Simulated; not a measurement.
# TaC (Fm-3m): phonons up a ladder of methods

Wanted: the same phonon run on TaC (Fm-3m) at several levels of theory.

Program: an electronic-structure code. Level of theory: DFT PBEsol, scalar-relativistic, plane waves, PAW; PAW set soft_1, in the first sound run; inputs show where later runs differ. Results are calculated unless marked as measured.

Most raw output is cut from this account.

The database entry behind the starting cell differs from later determinations by our own check (0.1 to 0.3 % short, probably kX units), so it need not match the best structure at ambient conditions.

**1. The structure**

Symmetry: Fm-3m, No. 225, cubic system. The conventional cell has a = 4.446 Å, b = 4.446 Å, c = 4.446 Å, α = 90.00°, β = 90.00°, γ = 90.00°. Ta has 6 C at 2.22 Å nearest. Nearest to C lie 6 Ta at 2.22 Å. Farther neighbours are not listed.

**2. Bringing the structure to rest**

The cell and atoms are relaxed, since residual forces and stress would shift the frequencies.

The input, input.yaml:

```yaml
crystal:
  lattice:
    - [0.0, 2.223, 2.223]
    - [2.223, 0.0, 2.223]
    - [2.223, 2.223, 0.0]
  atoms:
    - { symbol: Ta, position: [0.0, 0.0, 0.0] }
    - { symbol: C, position: [0.5, 0.5, 0.5] }
kpoints:
  mp_grid: { grid: [16, 16, 16] }
hamiltonian:
  xc: pbesol
  pseudopotentials: { kind: paw, paw: { folder: soft_1 }, xc_functional: pbe }
scf:
  occupations: { method: gaussian, width: 0.1 }
output:
  forces: true
  stress: true
  eigenvalues: true
relax:
  adjacent_minimum: "off"
  f_tol: 0.005
  max_steps: 80
  cell: { stress_tol: 0.05 }
```

Command:

```sh
> dft run input.yaml --threads 8 --pin off --max-ram 16384MiB --backend cpu --events-out ev --progress --plain --runs-dir out
```

Run time: 2.1 s. Hardware: 8 threads of AMD EPYC 7B13 (Zen 3), shared host; peak memory 0.4 GiB; 11 s of CPU time.

Relaxation path:

```csv
step,energy less that of the first step (eV),largest force component (eV/Å),pressure (GPa),volume (Å³)
1,0.0000,0.0000,-1.48,21.97
2,-0.0005,0.0000,0.87,21.82
3,-0.0005,0.0000,-0.01,21.88
4*,-0.0004,0.0000,-0.01,21.88
```

Relaxation steps marked * repeat the geometry before them on a plane-wave basis chosen anew for their cell, so energy and pressure can jump there.

Forces are held to the 48 operations that the run works with; a distortion that breaks them can't arise in this run.

```csv
"conventional cell, symmetrised",before,after,change
a (Å),4.446,4.440,-0.1 %
b (Å),4.446,4.440,-0.1 %
c (Å),4.446,4.440,-0.1 %
volume (Å³/atom),10.99,10.94,-0.4 %
```

The relaxed structure:

```
Ta C
1.0
     0.00000    2.21983    2.21983
     2.21983    0.00000    2.21983
     2.21983    2.21983    0.00000
Ta C
1 1
Cartesian
  0.0000 0.0000 0.0000
  2.2198 2.2198 2.2198
```

This step gave:

```
pressure          : -0.01132 GPa
volume per atom   : 10.94 Å³
gap on the k-mesh : 0 eV
```

In this step the volume went from 10.99 to 10.94 Å³/atom.

**3. Tight relaxation**

Phonons need a cell at rest on their own settings, so the relaxation is repeated with tight tolerances on forces and stress, using the mesh and the filling of the phonon run that follows.

input.yaml, the sections that differ from step 2:

```yaml
crystal:
  lattice:
    - [0.0, 2.219830908, 2.219830908]
    - [2.219830908, 0.0, 2.219830908]
    - [2.219830908, 2.219830908, 0.0]
  atoms:
    - { symbol: Ta, position: [0.0, 0.0, 0.0] }
    - { symbol: C, position: [0.5, 0.5, 0.5] }
scf:
  occupations: { method: methfessel_paxton, width: 0.2 }
relax:
  adjacent_minimum: "off"
  f_tol: 0.001
  max_steps: 60
  cell: { stress_tol: 0.01 }
# kpoints, hamiltonian, output: as in step 2
```

Elapsed: 1.9 s, on 8 threads; peak memory 0.43 GiB.

Little changed from the start: no atom moved by 0.005 Å and no cell edge by 0.1 %.

Numbers from this step:

| Quantity | Value |
| --- | --- |
| pressure | 1.15e-4 GPa |

The forces vanish by symmetry and the pressure is 0.000 GPa, within the tolerances set. The cell now holds 10.94 Å³/atom.

**4. Phonons at this level, spin none, level PBEsol, PAW; PAW set soft 1**

Phonons at the base level, against which the other rungs are read.

input.yaml, the sections that differ from step 3:

```yaml
crystal:
  lattice:
    - [0.0, 2.219761389, 2.219761389]
    - [2.219761389, 0.0, 2.219761389]
    - [2.219761389, 2.219761389, 0.0]
  atoms:
    - { symbol: Ta, position: [0.0, 0.0, 0.0] }
    - { symbol: C, position: [0.5, 0.5, 0.5] }
output:
  eigenvalues: true
phonons:
  method: dfpt
# kpoints, hamiltonian, scf: as in step 3
# relax: removed
```

It took 4.9 s on 8 threads; peak memory 0.67 GiB; 28 s of CPU time.

This step gave:

```yaml
sum_rule_residual_before_enforcement: 1.76e-4 eV/Å²
point_group: m-3m
highest_optical_mode_at_the_zone_centre_no_lo_to_term: 564.9 cm⁻¹
lowest_optical_zone_centre_mode: 564.9 cm⁻¹
```

Patterns of degenerate modes are one choice out of their space. The modes at Γ (shares of kinetic energy by element, %):

```csv
mode,frequency (cm⁻¹),symmetry,Ta %,C %
1,0.0,acoustic,94,6
2,0.0,acoustic,94,6
3,0.0,acoustic,94,6
4,564.9,T1u,6,94
5,564.9,T1u,6,94
6,564.9,T1u,6,94
```

Displacements in mode 4 (564.9 cm⁻¹), the largest set to 1:
```
Ta1  0.00  0.00 -0.07
C2   0.00  0.00  1.00
```

Acoustic zeros apart, the lowest mode solved is real, 565 cm⁻¹.

**5. Relaxation at the next level, spin none, level LDA, PAW; PAW set soft 1**

LDA is the simplest rung. It overbinds, so a smaller cell is to be expected. The cell is relaxed at this level first, starting from the base cell; the level goes from PBEsol, PAW; PAW set soft_1 to LDA, PAW; PAW set soft_1.

This step: DFT LDA, scalar-relativistic, plane waves, PAW; PAW set soft_1.

input.yaml, the sections that differ from step 4:

```yaml
hamiltonian:
  xc: lda
  pseudopotentials: { kind: paw, paw: { folder: soft_1 }, xc_functional: pbe }
output:
  forces: true
  stress: true
  eigenvalues: true
relax:
  adjacent_minimum: "off"
  f_tol: 0.001
  max_steps: 60
  cell: { stress_tol: 0.01 }
# crystal, kpoints, scf: as in step 4
# phonons: removed
```

Wall time 3 s (8 threads); peak memory 0.42 GiB.

The steps of the relaxation:

```csv
step,energy less that of the first step (eV),largest force component (eV/Å),pressure (GPa),volume (Å³)
1,0.0000,0.0000,-6.06,21.88
2,-0.0055,0.0000,3.75,21.28
3,-0.0077,0.0000,-0.10,21.50
4,-0.0077,0.0000,0.00,21.50
5*,-0.0073,0.0000,-0.03,21.50
6,-0.0073,0.0000,0.00,21.50
7*,-0.0073,0.0000,0.00,21.50
```

Relaxation steps marked * repeat the geometry before them on a plane-wave basis chosen anew for their cell, so energy and pressure can jump there.

The run keeps the 48 symmetry operations that it works with, so distortions that break them were not tested.

```csv
"conventional cell, symmetrised",before,after,change
a (Å),4.440,4.414,-0.6 %
b (Å),4.440,4.414,-0.6 %
c (Å),4.440,4.414,-0.6 %
volume (Å³/atom),10.94,10.75,-1.7 %
```

The relaxed structure:

```
Ta C
1.0
     0.00000    2.20688    2.20688
     2.20688    0.00000    2.20688
     2.20688    2.20688    0.00000
Ta C
1 1
Cartesian
  0.0000 0.0000 0.0000
  2.2069 2.2069 2.2069
```

This step gave:

* pressure: -6.72e-5 GPa
* volume per atom: 10.75 Å³

The volume is 10.75 Å³/atom, -1.7 % against the base level.

The cell shrank by 1.7 % in volume.

**6. Phonons at this level, spin none, level LDA, PAW; PAW set soft 1**

Phonons at this level's own cell.

input.yaml, the sections that differ from step 5:

```yaml
crystal:
  lattice:
    - [0.0, 2.2068847573, 2.2068847573]
    - [2.2068847573, 0.0, 2.2068847573]
    - [2.2068847573, 2.2068847573, 0.0]
  atoms:
    - { symbol: Ta, position: [0.0, 0.0, 0.0] }
    - { symbol: C, position: [0.5, 0.5, 0.5] }
output:
  eigenvalues: true
phonons:
  method: dfpt
# kpoints, hamiltonian, scf: as in step 5
# relax: removed
```

Run time: 4.8 s. Hardware: 8 threads; peak memory 0.65 GiB.

The highest optical mode at the zone centre (no LO-TO term) is 574.3 cm⁻¹, +9.4 cm⁻¹ against the base run, at a volume -1.7 % from the base.

**7. Relaxation at the next level, spin none, level PBE, PAW; PAW set soft 1**

PBE is the common GGA; it tends to give cells a little large. The cell is relaxed at this level first, starting from the base cell; the level goes from PBEsol, PAW; PAW set soft_1 to PBE, PAW; PAW set soft_1.

This step: DFT PBE, scalar-relativistic, plane waves, PAW; PAW set soft_1.

The input, input.yaml:

```yaml
crystal:
  lattice:
    - [0.0, 2.219761389, 2.219761389]
    - [2.219761389, 0.0, 2.219761389]
    - [2.219761389, 2.219761389, 0.0]
  atoms:
    - { symbol: Ta, position: [0.0, 0.0, 0.0] }
    - { symbol: C, position: [0.5, 0.5, 0.5] }
kpoints:
  mp_grid: { grid: [16, 16, 16] }
hamiltonian:
  xc: pbe
  pseudopotentials: { kind: paw, paw: { folder: soft_1 } }
scf:
  occupations: { method: methfessel_paxton, width: 0.2 }
output:
  forces: true
  stress: true
  eigenvalues: true
relax:
  adjacent_minimum: "off"
  f_tol: 0.001
  max_steps: 60
  cell: { stress_tol: 0.01 }
```

Elapsed: 3 s, on 8 threads; peak memory 0.44 GiB; 17 s of CPU time.

Relaxation path:

```csv
step,energy less that of the first step (eV),largest force component (eV/Å),pressure (GPa),volume (Å³)
1,0.0000,0.0000,8.23,21.88
2,-0.0085,0.0000,-4.15,22.70
3,-0.0127,0.0000,-0.16,22.42
4,-0.0127,0.0000,0.00,22.41
5*,-0.0135,0.0000,0.03,22.41
6,-0.0134,0.0000,0.00,22.41
7*,-0.0134,0.0000,0.00,22.41
```

Relaxation steps marked * repeat the geometry before them on a plane-wave basis chosen anew for their cell, so energy and pressure can jump there.

The run keeps the 48 symmetry operations that it works with, so distortions that break them were not tested.

```csv
"conventional cell, symmetrised",before,after,change
a (Å),4.440,4.475,+0.8 %
b (Å),4.440,4.475,+0.8 %
c (Å),4.440,4.475,+0.8 %
volume (Å³/atom),10.94,11.20,+2.4 %
```

Final coordinates:

```xyz
2
Lattice="0.0000 2.2377 2.2377 2.2377 0.0000 2.2377 2.2377 2.2377 0.0000" Properties=species:S:1:pos:R:3 pbc="T T T"
Ta    0.0000    0.0000    0.0000
C     2.2377    2.2377    2.2377
```

The volume is 11.20 Å³/atom, +2.4 % against the base level.

The cell grew by 2.4 % in volume.

**8. Phonons at this level, spin none, level PBE, PAW; PAW set soft 1**

input.yaml, the sections that differ from step 7:

```yaml
crystal:
  lattice:
    - [0.0, 2.2376691418, 2.2376691418]
    - [2.2376691418, 0.0, 2.2376691418]
    - [2.2376691418, 2.2376691418, 0.0]
  atoms:
    - { symbol: Ta, position: [0.0, 0.0, 0.0] }
    - { symbol: C, position: [0.5, 0.5, 0.5] }
output:
  eigenvalues: true
phonons:
  method: dfpt
# kpoints, hamiltonian, scf: as in step 7
# relax: removed
```

Wall time 4.7 s (8 threads); peak memory 0.68 GiB.

Patterns of degenerate modes are one choice out of their space. The modes at Γ (shares of kinetic energy by element, %):

```csv
mode,frequency (cm⁻¹),symmetry,Ta %,C %
1,0.0,acoustic,94,6
2,0.0,acoustic,94,6
3,0.0,acoustic,94,6
4,541.5,T1u,6,94
5,541.5,T1u,6,94
6,541.5,T1u,6,94
```

The highest optical mode at the zone centre (no LO-TO term) is 541.5 cm⁻¹, -23.4 cm⁻¹ against the base run, at a volume +2.4 % from the base.

**9. Relaxation at the next level, spin none, level PBE+D3(BJ), PAW; PAW set soft 1**

PBE is the common GGA; it tends to give cells a little large. A dispersion correction is added, which pulls weakly bound parts together and so changes the cell and the soft modes. The cell is relaxed at this level first, starting from the base cell; the level goes from PBEsol, PAW; PAW set soft_1 to PBE+D3(BJ), PAW; PAW set soft_1. More than one thing changes, so a shift can't be laid on one alone.

This step: DFT PBE+D3(BJ), scalar-relativistic, plane waves, PAW; PAW set soft_1.

The input, input.yaml:

```yaml
crystal:
  lattice:
    - [0.0, 2.219761389, 2.219761389]
    - [2.219761389, 0.0, 2.219761389]
    - [2.219761389, 2.219761389, 0.0]
  atoms:
    - { symbol: Ta, position: [0.0, 0.0, 0.0] }
    - { symbol: C, position: [0.5, 0.5, 0.5] }
kpoints:
  mp_grid: { grid: [16, 16, 16] }
hamiltonian:
  xc: pbe
  dispersion: d3bj
  pseudopotentials: { kind: paw, paw: { folder: soft_1 } }
scf:
  occupations: { method: methfessel_paxton, width: 0.2 }
output:
  forces: true
  stress: true
  eigenvalues: true
relax:
  adjacent_minimum: "off"
  f_tol: 0.001
  max_steps: 60
  cell: { stress_tol: 0.01 }
```

Elapsed: 1.8 s, on 8 threads; peak memory 0.43 GiB.

Step by step:

```csv
step,energy less that of the first step (eV),largest force component (eV/Å),pressure (GPa),volume (Å³)
1,0.0000,0.0000,1.12,21.88
2,0.0000,0.0000,-0.61,21.99
3,-0.0002,0.0000,0.00,21.95
4*,-0.0002,0.0000,0.00,21.95
```

Relaxation steps marked * repeat the geometry before them on a plane-wave basis chosen anew for their cell, so energy and pressure can jump there.

The run keeps the 48 symmetry operations that it works with, so distortions that break them were not tested.

```csv
"conventional cell, symmetrised",before,after,change
a (Å),4.440,4.444,+0.1 %
b (Å),4.440,4.444,+0.1 %
c (Å),4.440,4.444,+0.1 %
volume (Å³/atom),10.94,10.97,+0.3 %
```

Final coordinates:

```xyz
2
Lattice="0.0000 2.2222 2.2222 2.2222 0.0000 2.2222 2.2222 2.2222 0.0000" Properties=species:S:1:pos:R:3 pbc="T T T"
Ta    0.0000    0.0000    0.0000
C     2.2222    2.2222    2.2222
```

The volume is 10.97 Å³/atom, +0.3 % against the base level.

The cell grew by 0.3 % in volume.

**10. Phonons at this level, spin none, level PBE+D3(BJ), PAW; PAW set soft 1**

input.yaml, the sections that differ from step 9:

```yaml
crystal:
  lattice:
    - [0.0, 2.2221769086, 2.2221769086]
    - [2.2221769086, 0.0, 2.2221769086]
    - [2.2221769086, 2.2221769086, 0.0]
  atoms:
    - { symbol: Ta, position: [0.0, 0.0, 0.0] }
    - { symbol: C, position: [0.5, 0.5, 0.5] }
output:
  eigenvalues: true
phonons:
  method: dfpt
# kpoints, hamiltonian, scf: as in step 9
# relax: removed
```

Wall time 5 s (8 threads); peak memory 0.67 GiB.

The highest optical mode at the zone centre (no LO-TO term) is 564.2 cm⁻¹, -0.7 cm⁻¹ against the base run, at a volume +0.3 % from the base.

**11. Relaxation at the next level, spin spin-orbit, level PBE+SOC, PAW; PAW set soft 1**

PBE is the common GGA; it tends to give cells a little large. Spin-orbit coupling is switched on, since it can soften modes where heavy elements set the states near the gap or the Fermi level. The cell is relaxed at this level first, starting from the base cell; the level goes from PBEsol, PAW; PAW set soft_1 to PBE+SOC, PAW; PAW set soft_1. More than one thing changes, so a shift can't be laid on one alone.

This step: DFT PBE, spin-orbit coupling, plane waves, PAW; PAW set soft_1.

The input, input.yaml:

```yaml
crystal:
  lattice:
    - [0.0, 2.219761389, 2.219761389]
    - [2.219761389, 0.0, 2.219761389]
    - [2.219761389, 2.219761389, 0.0]
  atoms:
    - { symbol: Ta, position: [0.0, 0.0, 0.0] }
    - { symbol: C, position: [0.5, 0.5, 0.5] }
kpoints:
  mp_grid: { grid: [16, 16, 16] }
hamiltonian:
  xc: pbe
  pseudopotentials: { kind: paw_fr, paw: { folder: soft_1 } }
scf:
  occupations: { method: methfessel_paxton, width: 0.2 }
output:
  forces: true
  stress: true
  eigenvalues: true
magnetization:
  noncollinear: true
  spin_orbit: true
relax:
  adjacent_minimum: "off"
  f_tol: 0.001
  max_steps: 60
  cell: { stress_tol: 0.01 }
```

It took 10 s on 8 threads; peak memory 0.64 GiB; 70 s of CPU time.

Step by step:

```csv
step,energy less that of the first step (eV),largest force component (eV/Å),pressure (GPa),volume (Å³)
1,0.0000,0.0000,7.86,21.88
2,-0.0074,0.0000,-3.96,22.66
3,-0.0113,0.0000,-0.15,22.39
4,-0.0113,0.0000,0.00,22.38
5*,-0.0123,0.0000,0.04,22.38
6,-0.0123,0.0000,0.00,22.39
7*,-0.0123,0.0000,0.00,22.39
```

Relaxation steps marked * repeat the geometry before them on a plane-wave basis chosen anew for their cell, so energy and pressure can jump there.

Forces are held to the 48 operations that the run works with; a distortion that breaks them can't arise in this run.

```csv
"conventional cell, symmetrised",before,after,change
a (Å),4.440,4.474,+0.8 %
b (Å),4.440,4.474,+0.8 %
c (Å),4.440,4.474,+0.8 %
volume (Å³/atom),10.94,11.19,+2.3 %
```

The relaxed structure:

```cif
data_structure
_symmetry_space_group_name_H-M 'P 1'
_symmetry_Int_Tables_number 1
_cell_length_a 3.1634
_cell_length_b 3.1634
_cell_length_c 3.1634
_cell_angle_alpha 60.000
_cell_angle_beta 60.000
_cell_angle_gamma 60.000
_cell_volume 22.39
loop_
_atom_site_label
_atom_site_type_symbol
_atom_site_fract_x
_atom_site_fract_y
_atom_site_fract_z
_atom_site_occupancy
Ta1 Ta 0.00000 0.00000 0.00000 1
C2 C 0.50000 0.50000 0.50000 1
```

The volume is 11.19 Å³/atom, +2.3 % against the base level.

**12. Phonons at this level, spin spin-orbit, level PBE+SOC, PAW; PAW set soft 1**

input.yaml, the sections that differ from step 11:

```yaml
crystal:
  lattice:
    - [0.0, 2.2368918283, 2.2368918283]
    - [2.2368918283, 0.0, 2.2368918283]
    - [2.2368918283, 2.2368918283, 0.0]
  atoms:
    - { symbol: Ta, position: [0.0, 0.0, 0.0] }
    - { symbol: C, position: [0.5, 0.5, 0.5] }
output:
  eigenvalues: true
phonons:
  method: dfpt
# kpoints, hamiltonian, scf, magnetization: as in step 11
# relax: removed
```

The job ended after 19 s (8 threads; peak memory 1.6 GiB; 2.1 min of CPU time).

The highest optical mode at the zone centre (no LO-TO term) is 540.5 cm⁻¹, -24.5 cm⁻¹ against the base run, at a volume +2.3 % from the base.

**13. Comparing the runs**

Times are for 8 threads of AMD EPYC 7B13 (Zen 3), shared host. The runs compared:

```csv
no.,level,highest optical mode at the zone centre (no LO-TO term) (cm⁻¹),volume per atom (Å³),time,memory (GiB)
1,"PBEsol, PAW; PAW set soft_1",564.9,10.94,4.9 s,0.67
2,"LDA, PAW; PAW set soft_1",574.3,10.75,4.8 s,0.65
3,"PBE, PAW; PAW set soft_1",541.5,11.20,4.7 s,0.68
4,"PBE+D3(BJ), PAW; PAW set soft_1",564.2,10.97,5 s,0.67
5,"PBE+SOC, PAW; PAW set soft_1",540.5,11.19,19 s,1.6
```

**14. The ladder**

All rungs together, with their cost.

Cost is the CPU time of the rung's last relaxation and its phonon run. Ladder, by row:

```csv
level,volume (Å³/atom),gap on mesh (eV),highest optical mode at Γ (cm⁻¹),"lowest solved mode, acoustic zeros apart (cm⁻¹)",highest frequency (cm⁻¹),zero-point energy (eV/cell),mean ε∞,core-minutes
"PBEsol, PAW; PAW set soft_1",10.94,0,564.9,564.9,–,–,–,0.6
"LDA, PAW; PAW set soft_1",10.75,0,574.3,574.3,–,–,–,0.7
"PBE, PAW; PAW set soft_1",11.2,0,541.5,541.5,–,–,–,0.7
"PBE+D3(BJ), PAW; PAW set soft_1",10.97,0,564.2,564.2,–,–,–,0.6
"PBE+SOC, PAW; PAW set soft_1",11.19,0,540.5,540.5,–,–,–,3.3
```

**15. Outcome**

```json
{
 "highest optical mode at the zone centre (no LO-TO term), PBEsol, PAW; PAW set soft_1": "565 cm⁻¹",
 "highest optical mode at the zone centre (no LO-TO term), LDA, PAW; PAW set soft_1": "574 cm⁻¹",
 "highest optical mode at the zone centre (no LO-TO term), PBE, PAW; PAW set soft_1": "542 cm⁻¹",
 "highest optical mode at the zone centre (no LO-TO term), PBE+D3(BJ), PAW; PAW set soft_1": "564 cm⁻¹",
 "highest optical mode at the zone centre (no LO-TO term), PBE+SOC, PAW; PAW set soft_1": "540 cm⁻¹"
}
```

What this shows: By the CPU time of the phonon run, the cheapest rung within 2 % of the dearest one (PBE+SOC, PAW; PAW set soft_1, 540 cm⁻¹) in this frequency is PBE, PAW; PAW set soft_1 (542 cm⁻¹). Cost alone does not say which rung is right; that takes a measurement or a higher method. Across the rungs the highest optical mode at the zone centre (no LO-TO term) spans 540 cm⁻¹ (PBE+SOC, PAW; PAW set soft_1) to 574 cm⁻¹ (LDA, PAW; PAW set soft_1), a spread of 6.0 % of the base value, while the cell spans 10.75 (LDA, PAW; PAW set soft_1) to 11.20 Å³/atom (PBE, PAW; PAW set soft_1). The phonon runs cost from 27 s (LDA, PAW; PAW set soft_1) to 2.1 min (PBE+SOC, PAW; PAW set soft_1) of CPU time. With no gap, or one that is small against the smearing, the frequencies hang on the k mesh and the smearing, most of all near Kohn anomalies. The phonon runs are without spin polarisation, although the cell has an odd electron count. The PAW files were made for PBE and serve the other functionals too. In the phonons the program treats the change of the C6 weights of the dispersion term with coordination only in part. These are harmonic frequencies at zero temperature: anharmonic shifts, linewidths and thermal expansion are left out.

[Logs are printed without paths, hosts, clocks, repeated set-up lines and the standing remarks that a program may print on its own settings, such as how far it seeks lower states.]

[Hosts, paths, dates, database ids (printed as entryN), source tags and the programs' standing remarks are cut or masked in the printed files.]
